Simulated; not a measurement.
# CO2 (Pa-3): bands and screening cutoff converge together

Aim: vary empty bands and screening cutoff apart and together in G0W0 on CO2 (Pa-3).

Calculated with an electronic-structure code; G0W0 on PBE, plane waves, PAW; PAW set soft_1.

Report form: the programs' logs are mostly left out.

### Step 1. Starting point

Symmetry: Pa-3, No. 205, cubic system. The conventional cell has a = 5.497 Å, b = 5.497 Å, c = 5.497 Å, α = 90.00°, β = 90.00°, γ = 90.00°. C has 2 O at 1.17 Å nearest. Nearest to O lie 1 C at 1.17 Å. Farther neighbours and most contacts between anions are not listed.

The cell and positions are those that the Materials Project relaxed with its own functionals (PBE, PBE+U or r2SCAN), kept fixed.

### Step 2. 133 empty bands, screening to 50 eV

Now the one-shot GW correction: screening in the RPA, then the self-energy of the levels asked for. This step takes PAW set soft_1 files.

The input, input.yaml:

```yaml
crystal:
  lattice:
    - [5.49707328, 0.0, 0.0]
    - [0.0, 5.49707328, 0.0]
    - [0.0, 0.0, 5.49707328]
  atoms:
    - { symbol: C, position: [0.0, 0.0, 0.0] }
    - { symbol: C, position: [0.5, 0.0, 0.5] }
    - { symbol: C, position: [0.5, 0.5, 0.0] }
    - { symbol: C, position: [0.0, 0.5, 0.5] }
    - { symbol: O, position: [0.12253698, 0.12253698, 0.12253698] }
    - { symbol: O, position: [0.37746302, 0.87746302, 0.62253698] }
    - { symbol: O, position: [0.62253698, 0.37746302, 0.87746302] }
    - { symbol: O, position: [0.87746302, 0.62253698, 0.37746302] }
    - { symbol: O, position: [0.87746302, 0.87746302, 0.87746302] }
    - { symbol: O, position: [0.62253698, 0.12253698, 0.37746302] }
    - { symbol: O, position: [0.37746302, 0.62253698, 0.12253698] }
    - { symbol: O, position: [0.12253698, 0.37746302, 0.62253698] }
kpoints:
  mp_grid: { grid: [2, 2, 2] }
hamiltonian:
  xc: pbe
  pseudopotentials: { kind: paw, paw: { folder: soft_1 } }
scf:
  occupations: { method: fixed }
gw:
  n_empty_bands: 133
  ecut_chi: 50
  qp_bands: [v4, c4]
  qp_kpoints: band_edges
  screening: { model: contour_deformation }
```

Started as:

```sh
$ dft run input.yaml --threads 4 --pin off --max-ram 138240MiB --backend cuda --events-out ev --progress --plain --runs-dir out --devices 1 --max-vram 26GiB
```

The job ended after 6.1 s (1 × NVIDIA H100 80GB HBM3 (shared by 3 runs) with 4 threads of AMD EPYC 7R13 (Zen 3), shared host; peak memory 1 GiB; 6.2 s of CPU time).

This step gave:

| Property | Result |
| --- | --- |
| bands summed | 165 |
| RPA ε∞ on this mesh (eigenvalues) | 1.954, 1.954, 1.954 |
| plane waves in the screening matrix | 147 |
| q-points in the mesh | 8 |
| G0W0 gap on the mesh | 10.36 eV |
| k of the valence top | 0, 0, 0 |
| k of the conduction bottom | 0, 0, 0 |
| starting gap on the mesh | 6.871 eV |
| Z at the valence top | 0.8293 |
| Z at the conduction bottom | 0.8835 |
| least direct G0W0 gap on the computed points | 10.36 eV |

The gap on the mesh goes from 6.87 eV to 10.36 eV, a correction of +3.49 eV. Between the two edge states, bare exchange in place of the xc potential would open the gap by 10.17 eV, and correlation takes back 6.69 eV.

### Step 3. 692 empty bands, screening to 50 eV

Changes to input.yaml since step 2:

```diff
@@ -26,3 +26,3 @@
 gw:
-  n_empty_bands: 133
+  n_empty_bands: 692
   ecut_chi: 50
```

It took 7.1 s on 1 × NVIDIA H100 80GB HBM3 (shared by 3 runs) with 4 threads; peak memory 1.3 GiB.

This step gave:

```yaml
bands_summed: 724
rpa_eps_infinity_on_this_mesh_eigenvalues: 1.959, 1.959, 1.959
plane_waves_in_the_screening_matrix: 147
g0w0_gap_on_the_mesh: 10.27 eV
k_of_the_valence_top: 0, 0, 0
k_of_the_conduction_bottom: 0, 0, 0
starting_gap_on_the_mesh: 6.871 eV
least_direct_g0w0_gap_on_the_computed_points: 10.27 eV
```

Against the run with 2×2×2 mesh, 133 empty bands, screening to 50 eV, PAW set soft_1 files, the gap moves by −0.09 eV.

### Step 4. 377 empty bands, screening to 100 eV

Bands and screening cutoff are moved together, since each hides the error of the other.

Changes to input.yaml since step 3:

```diff
@@ -26,4 +26,4 @@
 gw:
-  n_empty_bands: 692
-  ecut_chi: 50
+  n_empty_bands: 377
+  ecut_chi: 100
   qp_bands: [v4, c4]
```

It took 8.1 s on 1 × NVIDIA H100 80GB HBM3 (shared by 3 runs) with 4 threads; peak memory 1.1 GiB; 8.7 s of CPU time.

The G0W0 gap on the mesh is 10.419 eV.

### Step 5. 1959 empty bands, screening to 100 eV

Changes to input.yaml since step 4:

```diff
@@ -26,3 +26,3 @@
 gw:
-  n_empty_bands: 377
+  n_empty_bands: 1959
   ecut_chi: 100
```

Run time: 40 s. Hardware: 1 × NVIDIA H100 80GB HBM3 (shared by 3 runs) with 4 threads; peak memory 2.5 GiB.

The G0W0 gap on the mesh is 10.438 eV.

### Step 6. 133 empty bands, screening to 150 eV

Changes to input.yaml since step 5:

```diff
@@ -26,4 +26,4 @@
 gw:
-  n_empty_bands: 1959
-  ecut_chi: 100
+  n_empty_bands: 133
+  ecut_chi: 150
   qp_bands: [v4, c4]
```

Run time: 5.3 s. Hardware: 1 × NVIDIA H100 80GB HBM3 (shared by 3 runs) with 4 threads; peak memory 1.1 GiB; 6.8 s of CPU time.

The G0W0 gap on the mesh is 10.378 eV.

### Step 7. 692 empty bands, screening to 150 eV

Changes to input.yaml since step 6:

```diff
@@ -26,3 +26,3 @@
 gw:
-  n_empty_bands: 133
+  n_empty_bands: 692
   ecut_chi: 150
```

Elapsed: 11 s, on 1 × NVIDIA H100 80GB HBM3 (shared by 3 runs) with 4 threads; peak memory 1.4 GiB; 13 s of CPU time.

The G0W0 gap on the mesh is 10.546 eV.

### Step 8. 1230 empty bands, screening to 220 eV

Changes to input.yaml since step 7:

```diff
@@ -26,4 +26,4 @@
 gw:
-  n_empty_bands: 692
-  ecut_chi: 150
+  n_empty_bands: 1230
+  ecut_chi: 220
   qp_bands: [v4, c4]
```

It took 30 s on 1 × NVIDIA H100 80GB HBM3 (shared by 3 runs) with 4 threads; peak memory 2 GiB; 49 s of CPU time.

The G0W0 gap on the mesh is 10.631 eV.

### Step 9. 377 empty bands, screening to 300 eV

Changes to input.yaml since step 8:

```diff
@@ -26,4 +26,4 @@
 gw:
-  n_empty_bands: 1230
-  ecut_chi: 220
+  n_empty_bands: 377
+  ecut_chi: 300
   qp_bands: [v4, c4]
```

Run time: 9.1 s. Hardware: 1 × NVIDIA H100 80GB HBM3 (shared by 3 runs) with 4 threads; peak memory 2.3 GiB; 12 s of CPU time.

The G0W0 gap on the mesh is 10.477 eV.

### Step 10. The grid

Start PBE, 2×2×2 mesh. Times are wall times on 1 × NVIDIA H100 80GB HBM3 (shared by 3 runs) with 4 threads of AMD EPYC 7R13 (Zen 3), shared host, good to a factor of about two.

```
cutoff (eV)  plane waves at q = 0  bands summed  gap (eV)  Σc valence (eV)  Σc conduction (eV)   time
         50                   147           165    10.360             3.54               -3.15  6.1 s
         50                   147           724    10.273             3.38               -3.39  7.1 s
        100                   389           409    10.419             3.37               -3.26  8.1 s
        100                   389          1991    10.438             3.23               -3.38   40 s
        150                   739           165    10.378             3.69               -2.98  5.3 s
        150                   739           724    10.546             3.19               -3.31   11 s
        220                  1237          1262    10.631             3.03               -3.38   30 s
        300                  1935           409    10.477             3.35               -3.21  9.1 s
```

### Step 11. Results

```
165 bands, 50 eV                   : 10.360 eV
724 bands, 50 eV                   : 10.273 eV
409 bands, 100 eV                  : 10.419 eV
1991 bands, 100 eV                 : 10.438 eV
165 bands, 150 eV                  : 10.378 eV
724 bands, 150 eV                  : 10.546 eV
1262 bands, 220 eV                 : 10.631 eV
409 bands, 300 eV                  : 10.477 eV
estimated limit along the diagonal : 10.75 eV
mesh and start                     : 2×2×2, PBE
```

What this shows: At 50 eV, going from 165 to 724 bands moves the gap by −0.09 eV. At 100 eV, going from 409 to 1991 bands moves the gap by +0.02 eV. At 150 eV, going from 165 to 724 bands moves the gap by +0.17 eV. At 165 bands, raising the cutoff from 50 to 150 eV moves it by +0.02 eV. At 724 bands, raising the cutoff from 50 to 150 eV moves it by +0.27 eV. At 409 bands, raising the cutoff from 100 to 300 eV moves it by +0.06 eV. Along the diagonal, where both rise together, the two highest rungs point to 10.75 eV. Gaps are over the mesh's points; an edge off the mesh would be missed. A low cutoff hides what high bands add, so a band series at one cutoff can look settled before the gap is. The 2×2×2 mesh is coarse for this cell (its supercell is 11 Å along the shortest edge). The RPA ε∞ on it, from the PBE start, is 1.94; such meshes misread the long-range screening, most where the gap is narrow.

[Paths, hosts, dates, memory and timing lines, banners, echoed tables and standing remarks are left out of the program output.]

[Logs are printed without paths, hosts, clocks, repeated set-up lines and the standing remarks that a program may print on its own settings, such as how far it seeks lower states.]

[Runs of the session that timed out or met a known fault of the program may be left out.]

[Cells called generated may have been cut or substituted from an entry of the Crystallography Open Database or the Materials Project.]

[Hosts, paths, dates, database ids (printed as entryN), source tags and the programs' standing remarks are cut or masked in the printed files.]
